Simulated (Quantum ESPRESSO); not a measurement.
# ZnSe (Stilleite): band edges against volume

How do the gap and the masses of ZnSe (Stilleite) follow its volume? The cell was relaxed beforehand at this level; its volume lies 2.0 % under that of the starting entry.

Calculated with Quantum ESPRESSO 7.5; DFT PBEsol, scalar-relativistic, plane waves, GBRV ultrasoft pseudopotentials.

## 1. Starting point

It takes space group F-43m (No. 216, cubic). Conventional cell: a = 5.629 Å, b = 5.629 Å, c = 5.629 Å, α = 90.00°, β = 90.00°, γ = 90.00°. Nearest to Zn lie 4 Se at 2.44 Å. Nearest to Se lie 4 Zn at 2.44 Å. Farther neighbours and most contacts between anions are not listed.

## 2. Ground state

The ground state of the cell from which the strained cells are made.

scf.in reads:

```
&control
   calculation = 'scf'
   prefix = 'x'
   outdir = './tmp'
   pseudo_dir = './pseudo'
   tprnfor = .true.
   tstress = .true.
/
&system
   ibrav = 0
   nat = 2
   ntyp = 2
   ecutwfc = 45.0
   ecutrho = 270.0
   occupations = 'fixed'
   nbnd = 15
/
&electrons
   conv_thr = 1.0d-12
   mixing_beta = 0.7
   electron_maxstep = 100
/
ATOMIC_SPECIES
 Zn     65.3800  Zn.upf
 Se     78.9710  Se.upf
CELL_PARAMETERS angstrom
     0.000000000    2.814467467    2.814467467
     2.814467467    0.000000000    2.814467467
     2.814467467    2.814467467    0.000000000
ATOMIC_POSITIONS crystal
 Zn     0.000000000   0.000000000   0.000000000
 Se     0.750000000   0.750000000   0.750000000
K_POINTS automatic
 6 6 6 0 0 0
```

Command:

```bash
> OMP_NUM_THREADS=1 mpirun -n 3 pw.x -nk 3 -in scf.in > scf.out
```

What it wrote:

```text
Program PWSCF v.7.5

     This program is part of the open-source Quantum ESPRESSO suite
     for quantum simulation of materials; please cite
         "P. Giannozzi et al., J. Phys.:Condens. Matter 21 395502 (2009);
         "P. Giannozzi et al., J. Phys.:Condens. Matter 29 465901 (2017);
         "P. Giannozzi et al., J. Chem. Phys. 152 154105 (2020);
     in publications or presentations arising from this work. More details at

     Message from routine setup:
[...]
Total force =     0.000000     Total SCF correction =     0.000000

     Computing stress (Cartesian axis) and pressure

          total   stress  (Ry/bohr**3)                   (kbar)     P=        0.27
   0.00000184   0.00000000   0.00000000            0.27        0.00        0.00
   0.00000000   0.00000184   0.00000000            0.00        0.27        0.00
   0.00000000   0.00000000   0.00000184            0.00        0.00        0.27

     Writing all to output data dir ./tmp/x.save/ :
     XML data file, charge density, pseudopotentials, collected wavefunctions

   JOB DONE.
[key lines of the parts left out:]
!    total energy              =    -504.64275612 Ry
convergence has been achieved in  11 iterations
```

Elapsed: 13 s, on 3 MPI ranks of Intel Xeon at 2.80GHz (Skylake/Cascade Lake), shared host; peak memory 0.08 GiB.

Numbers from this step:

```
free energy                  : -6866.0145 eV
energy per atom              : -3433.0072 eV
volume per atom              : 22.29 Å³
pressure                     : 0.02700 GPa
gap on the ground-state mesh : 1.241 eV
```

At this level the gap is 1.24 eV on the k-mesh of the self-consistent run, which can miss the band edges.

## 3. Cell, V/V0 = 1

The unstrained member of the series.

Edit scf.in of step 2 so:

```diff
@@ -14,7 +14,8 @@
    ecutrho = 270.0
-   occupations = 'fixed'
-   nbnd = 15
+   occupations = 'smearing'
+   smearing = 'gaussian'
+   degauss = 0.001
 /
 &electrons
-   conv_thr = 1.0d-12
+   conv_thr = 1.0d-10
    mixing_beta = 0.7
```

What it wrote:

```text
[banner, memory and clock lines left out]
Program PWSCF v.7.5

     Message from routine setup:
     using ibrav=0 with symmetry is DISCOURAGED, use correct ibrav instead

     G-vector sticks info

     bravais-lattice index     =            0
     lattice parameter (alat)  =       7.5216  a.u.
     unit-cell volume          =     300.8952 (a.u.)^3
     number of atoms/cell      =            2
     number of atomic types    =            2
[...]
Total force =     0.000000     Total SCF correction =     0.000000

     Computing stress (Cartesian axis) and pressure

          total   stress  (Ry/bohr**3)                   (kbar)     P=        0.28
   0.00000187  -0.00000000   0.00000000            0.28       -0.00        0.00
   0.00000000   0.00000187   0.00000000            0.00        0.28        0.00
   0.00000000   0.00000000   0.00000187            0.00        0.00        0.28

     XML data file, charge density, pseudopotentials, collected wavefunctions
[key lines of the parts left out:]
!    total energy              =    -504.64275612 Ry
the Fermi energy is     7.2884 ev
convergence has been achieved in   8 iterations
```

Run time: 10 s. Hardware: 3 MPI ranks; peak memory 0.08 GiB; 28 s of CPU time.

The pressure is 0.03 GPa.

The run ends at a pressure of 0.03 GPa.

## 4. Band edges, V/V0 = 1

Central differences along 13 directions give the curvature at each extremum. Two step lengths are used, which the caption names.

bands.in reads:

```
&control
  verbosity = 'high'
   calculation = 'bands'
   prefix = 'x'
   outdir = './tmp'
   pseudo_dir = './pseudo'
/
&system
  nbnd = 21
   ibrav = 0
   nat = 2
   ntyp = 2
   ecutwfc = 45.0
   ecutrho = 270.0
   occupations = 'smearing'
   smearing = 'gaussian'
   degauss = 0.001
/
&electrons
  diago_full_acc = .true.
  diago_thr_init = 1.0d-9
   conv_thr = 1.0d-10
   mixing_beta = 0.7
   electron_maxstep = 100
/
ATOMIC_SPECIES
 Zn     65.3800  Zn.upf
 Se     78.9710  Se.upf
CELL_PARAMETERS angstrom
     0.000000000    2.814467467    2.814467467
     2.814467467    0.000000000    2.814467467
     2.814467467    2.814467467    0.000000000
ATOMIC_POSITIONS crystal
 Zn     0.000000000   0.000000000   0.000000000
 Se     0.750000000   0.750000000   0.750000000
K_POINTS crystal
 106
   0.000000000  0.000000000  0.000000000 1
   0.000000000  0.003583491  0.003583491 1
   0.003583491  0.000000000  0.003583491 1
   0.003583491  0.003583491  0.000000000 1
   0.002533911  0.002533911  0.005067822 1
  -0.002533911  0.002533911  0.000000000 1
   0.002533911  0.005067822  0.002533911 1
  -0.002533911  0.000000000  0.002533911 1
      [... 98 more points cut here ...]
```

Command:

```bash
> OMP_NUM_THREADS=1 mpirun -n 3 pw.x -nk 3 -in bands.in > bands.out
```

What it wrote:

```text
[banner, memory and clock lines left out]
Program PWSCF v.7.5

     Atomic positions and unit cell read from directory:
     ./tmp/x.save/

     Message from routine setup:
     using ibrav=0 with symmetry is DISCOURAGED, use correct ibrav instead

     G-vector sticks info

     bravais-lattice index     =            0
     lattice parameter (alat)  =       7.5216  a.u.
     unit-cell volume          =     300.8952 (a.u.)^3
     number of atoms/cell      =            2
     number of atomic types    =            2
     number of electrons       =        26.00
[...]
12.2335  16.3163  17.9983  18.0029  19.4475

          k =-0.0000 0.0051 0.0000 (  1471 PWs)   bands (ev):

[...]
12.2335  16.3163  17.9983  18.0029  19.4475

          k =-0.0000-0.0000 0.0051 (  1471 PWs)   bands (ev):

[...]
12.2335  16.3163  17.9983  18.0029  19.4475

     [... levels at further points cut ...]
          k = 0.0110-0.0110-0.0110 (  1471 PWs)   bands (ev):

  -118.4611 -72.7889 -72.7889 -72.7889  -6.9206  -0.1341  -0.1339  -0.1339
     0.2570   0.2570   6.4647   6.5031   6.5031   7.7833  12.2290  12.2375
    12.2375  16.3331  17.9733  17.9733  19.4274

     XML data file, pseudopotentials, collected wavefunctions
```

It took 25 s on 3 MPI ranks; peak memory 0.08 GiB; 73 s of CPU time.

Principal masses from central differences at 0.008 and 0.03 1/Å; none where several bands meet, where no mass tensor could be fitted or where the gap at the point is too small for a parabola; 0.04 and 0.08 1/Å away from Γ, extrapolated to zero step, since the plane-wave count jumps with k. Band extrema:

```
      band  point  k1  k2  k3  valleys in the zone  degeneracy  E - E_VBM (eV)  direct gap there (eV)  m1 (m_e)  m2 (m_e)  m3 (m_e)  DOS mass of one valley (m_e)  conductivity mass (m_e)  non-parabolicity (1/eV)
conduction      Γ   0   0   0                    1           1           1.241                  1.241    0.0912    0.0912    0.0912                        0.0912                   0.0912                     0.83
   valence      Γ   0   0   0                    1           3               0                  1.241         -         -         -                             -                        -                        -
```

The gap is 1.241 eV. Spin–orbit coupling, left out, would remix the top valence bands.

## 5. Cell, V/V0 = 0.98

The volume is imposed; shape and ions relax where symmetry leaves them free.

The cell differs from the one that the last finished run ended in (a 3.980 → 3.954 Å, b 3.980 → 3.954 Å, c 3.980 → 3.954 Å).

Edit scf.in of step 3 so:

```diff
@@ -27,5 +27,5 @@
 CELL_PARAMETERS angstrom
-     0.000000000    2.814467467    2.814467467
-     2.814467467    0.000000000    2.814467467
-     2.814467467    2.814467467    0.000000000
+     0.000000000    2.795577854    2.795577854
+     2.795577854    0.000000000    2.795577854
+     2.795577854    2.795577854    0.000000000
 ATOMIC_POSITIONS crystal
```

Command:

```bash
> OMP_NUM_THREADS=1 mpirun -n 3 pw.x -nk 3 -in scf.in > scf.out
```

What it wrote:

```text
[banner, memory and clock lines left out]
Program PWSCF v.7.5

     Message from routine setup:
     using ibrav=0 with symmetry is DISCOURAGED, use correct ibrav instead

     G-vector sticks info

     bravais-lattice index     =            0
     lattice parameter (alat)  =       7.4711  a.u.
     unit-cell volume          =     294.8773 (a.u.)^3
     number of atoms/cell      =            2
     number of atomic types    =            2
[...]
Total force =     0.000000     Total SCF correction =     0.000000

     Computing stress (Cartesian axis) and pressure

          total   stress  (Ry/bohr**3)                   (kbar)     P=       14.18
   0.00009643   0.00000000   0.00000000           14.18        0.00        0.00
   0.00000000   0.00009643  -0.00000000            0.00       14.18       -0.00
  -0.00000000  -0.00000000   0.00009643           -0.00       -0.00       14.18

     XML data file, charge density, pseudopotentials, collected wavefunctions
[key lines of the parts left out:]
!    total energy              =    -504.64234499 Ry
the Fermi energy is     7.6914 ev
convergence has been achieved in   7 iterations
```

The job ended after 6.2 s (3 MPI ranks; peak memory 0.16 GiB; 18 s of CPU time).

The pressure is 1.42 GPa.

The run ends at a pressure of 1.42 GPa.

## 6. Band edges, V/V0 = 0.98

bands.in reads:

```
&control
  verbosity = 'high'
   calculation = 'bands'
   prefix = 'x'
   outdir = './tmp'
   pseudo_dir = './pseudo'
/
&system
  nbnd = 21
   ibrav = 0
   nat = 2
   ntyp = 2
   ecutwfc = 45.0
   ecutrho = 270.0
   occupations = 'smearing'
   smearing = 'gaussian'
   degauss = 0.001
/
&electrons
  diago_full_acc = .true.
  diago_thr_init = 1.0d-9
   conv_thr = 1.0d-10
   mixing_beta = 0.7
   electron_maxstep = 100
/
ATOMIC_SPECIES
 Zn     65.3800  Zn.upf
 Se     78.9710  Se.upf
CELL_PARAMETERS angstrom
     0.000000000    2.795577854    2.795577854
     2.795577854    0.000000000    2.795577854
     2.795577854    2.795577854    0.000000000
ATOMIC_POSITIONS crystal
 Zn     0.000000000   0.000000000   0.000000000
 Se     0.750000000   0.750000000   0.750000000
K_POINTS crystal
 106
   0.000000000  0.000000000  0.000000000 1
   0.000000000  0.003559440  0.003559440 1
   0.003559440  0.000000000  0.003559440 1
   0.003559440  0.003559440  0.000000000 1
   0.002516904  0.002516904  0.005033809 1
  -0.002516904  0.002516904  0.000000000 1
   0.002516904  0.005033809  0.002516904 1
  -0.002516904  0.000000000  0.002516904 1
      [... 98 more points cut here ...]
```

Command:

```bash
> OMP_NUM_THREADS=1 mpirun -n 3 pw.x -nk 3 -in bands.in > bands.out
```

What it wrote:

```text
[banner, memory and clock lines left out]
Program PWSCF v.7.5

     Atomic positions and unit cell read from directory:
     ./tmp/x.save/

     Message from routine setup:
     using ibrav=0 with symmetry is DISCOURAGED, use correct ibrav instead

     G-vector sticks info

     bravais-lattice index     =            0
     lattice parameter (alat)  =       7.4711  a.u.
     unit-cell volume          =     294.8773 (a.u.)^3
     number of atoms/cell      =            2
     number of atomic types    =            2
     number of electrons       =        26.00
[...]
12.5022  16.6713  18.3189  18.3237  19.7689

          k = 0.0000 0.0050-0.0000 (  1459 PWs)   bands (ev):

[...]
12.5022  16.6713  18.3189  18.3237  19.7689

          k = 0.0000 0.0000 0.0050 (  1459 PWs)   bands (ev):

[...]
12.5022  16.6713  18.3189  18.3237  19.7689

     [... levels at further points cut ...]
          k = 0.0109-0.0109-0.0109 (  1459 PWs)   bands (ev):

  -118.2401 -72.5677 -72.5677 -72.5677  -6.7802   0.0635   0.0638   0.0638
     0.4740   0.4740   6.7438   6.7810   6.7810   8.1407  12.4979  12.5063
    12.5063  16.6880  18.2935  18.2935  19.7490

     XML data file, pseudopotentials, collected wavefunctions
```

Wall time 15 s (3 MPI ranks); peak memory 0.16 GiB; 43 s of CPU time.

Principal masses from central differences at 0.008 and 0.03 1/Å; none where several bands meet, where no mass tensor could be fitted or where the gap at the point is too small for a parabola; 0.04 and 0.08 1/Å away from Γ, extrapolated to zero step, since the plane-wave count jumps with k. Band extrema:

```
      band  point  k1  k2  k3  valleys in the zone  degeneracy  E - E_VBM (eV)  direct gap there (eV)  m1 (m_e)  m2 (m_e)  m3 (m_e)  DOS mass of one valley (m_e)  conductivity mass (m_e)  non-parabolicity (1/eV)
conduction      Γ   0   0   0                    1           1           1.322                  1.322    0.0951    0.0951    0.0951                        0.0951                   0.0951                     0.79
   valence      Γ   0   0   0                    1           3               0                  1.322         -         -         -                             -                        -                        -
```

The gap is 1.322 eV, +81 meV against the first member of the series.

## 7. Cell, V/V0 = 1.02

The cell differs from the one that the last finished run ended in (a 3.954 → 4.007 Å, b 3.954 → 4.007 Å, c 3.954 → 4.007 Å).

Edit scf.in of step 5 so:

```diff
@@ -27,5 +27,5 @@
 CELL_PARAMETERS angstrom
-     0.000000000    2.795577854    2.795577854
-     2.795577854    0.000000000    2.795577854
-     2.795577854    2.795577854    0.000000000
+     0.000000000    2.833106868    2.833106868
+     2.833106868    0.000000000    2.833106868
+     2.833106868    2.833106868    0.000000000
 ATOMIC_POSITIONS crystal
```

Command:

```bash
> OMP_NUM_THREADS=1 mpirun -n 3 pw.x -nk 3 -in scf.in > scf.out
```

What it wrote:

```text
[banner, memory and clock lines left out]
Program PWSCF v.7.5

     Message from routine setup:
     using ibrav=0 with symmetry is DISCOURAGED, use correct ibrav instead

     G-vector sticks info

     bravais-lattice index     =            0
     lattice parameter (alat)  =       7.5714  a.u.
     unit-cell volume          =     306.9131 (a.u.)^3
     number of atoms/cell      =            2
     number of atomic types    =            2
[...]
Total force =     0.000000     Total SCF correction =     0.000000

     Computing stress (Cartesian axis) and pressure

          total   stress  (Ry/bohr**3)                   (kbar)     P=      -12.26
  -0.00008336   0.00000000   0.00000000          -12.26        0.00        0.00
   0.00000000  -0.00008336   0.00000000            0.00      -12.26        0.00
   0.00000000   0.00000000  -0.00008336            0.00        0.00      -12.26

     XML data file, charge density, pseudopotentials, collected wavefunctions
[key lines of the parts left out:]
!    total energy              =    -504.64262066 Ry
the Fermi energy is     6.9002 ev
convergence has been achieved in   8 iterations
```

Elapsed: 9.4 s, on 3 MPI ranks; peak memory 0.16 GiB.

The pressure is -1.23 GPa.

The run ends at a pressure of -1.23 GPa.

## 8. Band edges, V/V0 = 1.02

bands.in reads:

```
&control
  verbosity = 'high'
   calculation = 'bands'
   prefix = 'x'
   outdir = './tmp'
   pseudo_dir = './pseudo'
/
&system
  nbnd = 21
   ibrav = 0
   nat = 2
   ntyp = 2
   ecutwfc = 45.0
   ecutrho = 270.0
   occupations = 'smearing'
   smearing = 'gaussian'
   degauss = 0.001
/
&electrons
  diago_full_acc = .true.
  diago_thr_init = 1.0d-9
   conv_thr = 1.0d-10
   mixing_beta = 0.7
   electron_maxstep = 100
/
ATOMIC_SPECIES
 Zn     65.3800  Zn.upf
 Se     78.9710  Se.upf
CELL_PARAMETERS angstrom
     0.000000000    2.833106868    2.833106868
     2.833106868    0.000000000    2.833106868
     2.833106868    2.833106868    0.000000000
ATOMIC_POSITIONS crystal
 Zn     0.000000000   0.000000000   0.000000000
 Se     0.750000000   0.750000000   0.750000000
K_POINTS crystal
 106
   0.000000000  0.000000000  0.000000000 1
   0.000000000  0.003607224  0.003607224 1
   0.003607224  0.000000000  0.003607224 1
   0.003607224  0.003607224  0.000000000 1
   0.002550692  0.002550692  0.005101385 1
  -0.002550692  0.002550692  0.000000000 1
   0.002550692  0.005101385  0.002550692 1
  -0.002550692  0.000000000  0.002550692 1
      [... 98 more points cut here ...]
```

Command:

```bash
> OMP_NUM_THREADS=1 mpirun -n 3 pw.x -nk 3 -in bands.in > bands.out
```

What it wrote:

```text
[banner, memory and clock lines left out]
Program PWSCF v.7.5

     Atomic positions and unit cell read from directory:
     ./tmp/x.save/

     Message from routine setup:
     using ibrav=0 with symmetry is DISCOURAGED, use correct ibrav instead

     G-vector sticks info

     bravais-lattice index     =            0
     lattice parameter (alat)  =       7.5714  a.u.
     unit-cell volume          =     306.9131 (a.u.)^3
     number of atoms/cell      =            2
     number of atomic types    =            2
     number of electrons       =        26.00
[...]
11.9748  15.9746  17.6897  17.6943  19.1375

          k =-0.0000 0.0051 0.0000 (  1471 PWs)   bands (ev):

[...]
11.9748  15.9746  17.6897  17.6943  19.1375

          k =-0.0000-0.0000 0.0051 (  1471 PWs)   bands (ev):

[...]
11.9748  15.9746  17.6897  17.6943  19.1375

     [... levels at further points cut ...]
          k = 0.0110-0.0110-0.0110 (  1498 PWs)   bands (ev):

  -118.6753 -73.0034 -73.0033 -73.0033  -7.0565  -0.3261  -0.3258  -0.3258
     0.0466   0.0466   6.1971   6.2369   6.2369   7.4406  11.9700  11.9788
    11.9788  15.9914  17.6651  17.6651  19.1173

     XML data file, pseudopotentials, collected wavefunctions
```

It took 24 s on 3 MPI ranks; peak memory 0.16 GiB; 72 s of CPU time.

Principal masses from central differences at 0.008 and 0.03 1/Å; none where several bands meet, where no mass tensor could be fitted or where the gap at the point is too small for a parabola; 0.04 and 0.08 1/Å away from Γ, extrapolated to zero step, since the plane-wave count jumps with k. Band extrema:

```
      band  point  k1  k2  k3  valleys in the zone  degeneracy  E - E_VBM (eV)  direct gap there (eV)  m1 (m_e)  m2 (m_e)  m3 (m_e)  DOS mass of one valley (m_e)  conductivity mass (m_e)  non-parabolicity (1/eV)
conduction      Γ   0   0   0                    1           1           1.163                  1.163    0.0874    0.0874    0.0874                        0.0874                   0.0874                     0.88
   valence      Γ   0   0   0                    1           3               0                  1.163         -         -         -                             -                        -                        -
```

The gap is 1.163 eV, -78 meV against the first member of the series.

## 9. Cell, V/V0 = 0.96

The cell differs from the one that the last finished run ended in (a 4.007 → 3.926 Å, b 4.007 → 3.926 Å, c 4.007 → 3.926 Å).

Edit scf.in of step 7 so:

```diff
@@ -27,5 +27,5 @@
 CELL_PARAMETERS angstrom
-     0.000000000    2.833106868    2.833106868
-     2.833106868    0.000000000    2.833106868
-     2.833106868    2.833106868    0.000000000
+     0.000000000    2.776429460    2.776429460
+     2.776429460    0.000000000    2.776429460
+     2.776429460    2.776429460    0.000000000
 ATOMIC_POSITIONS crystal
```

Command:

```bash
> OMP_NUM_THREADS=1 mpirun -n 3 pw.x -nk 3 -in scf.in > scf.out
```

What it wrote:

```text
[banner, memory and clock lines left out]
Program PWSCF v.7.5

     Message from routine setup:
     using ibrav=0 with symmetry is DISCOURAGED, use correct ibrav instead

     G-vector sticks info

     bravais-lattice index     =            0
     lattice parameter (alat)  =       7.4199  a.u.
     unit-cell volume          =     288.8594 (a.u.)^3
     number of atoms/cell      =            2
     number of atomic types    =            2
[...]
Total force =     0.000000     Total SCF correction =     0.000000

     Computing stress (Cartesian axis) and pressure

          total   stress  (Ry/bohr**3)                   (kbar)     P=       29.80
   0.00020257   0.00000000   0.00000000           29.80        0.00        0.00
   0.00000000   0.00020257  -0.00000000            0.00       29.80       -0.00
   0.00000000  -0.00000000   0.00020257            0.00       -0.00       29.80

     XML data file, charge density, pseudopotentials, collected wavefunctions
[key lines of the parts left out:]
!    total energy              =    -504.64132182 Ry
the Fermi energy is     8.1102 ev
convergence has been achieved in   8 iterations
```

Run time: 6.2 s. Hardware: 3 MPI ranks; peak memory 0.17 GiB.

The pressure is 2.98 GPa.

The run ends at a pressure of 2.98 GPa.

[end of part 1 of 3]

[Launcher and loader lines and one remark on files are left out of these logs.]

[Logs are printed without paths, hosts, clocks, repeated set-up lines and the standing remarks that a program may print on its own settings, such as how far it seeks lower states.]

[Hosts, paths, dates, database ids (printed as entryN), source tags and the programs' standing remarks are cut or masked in the printed files.]
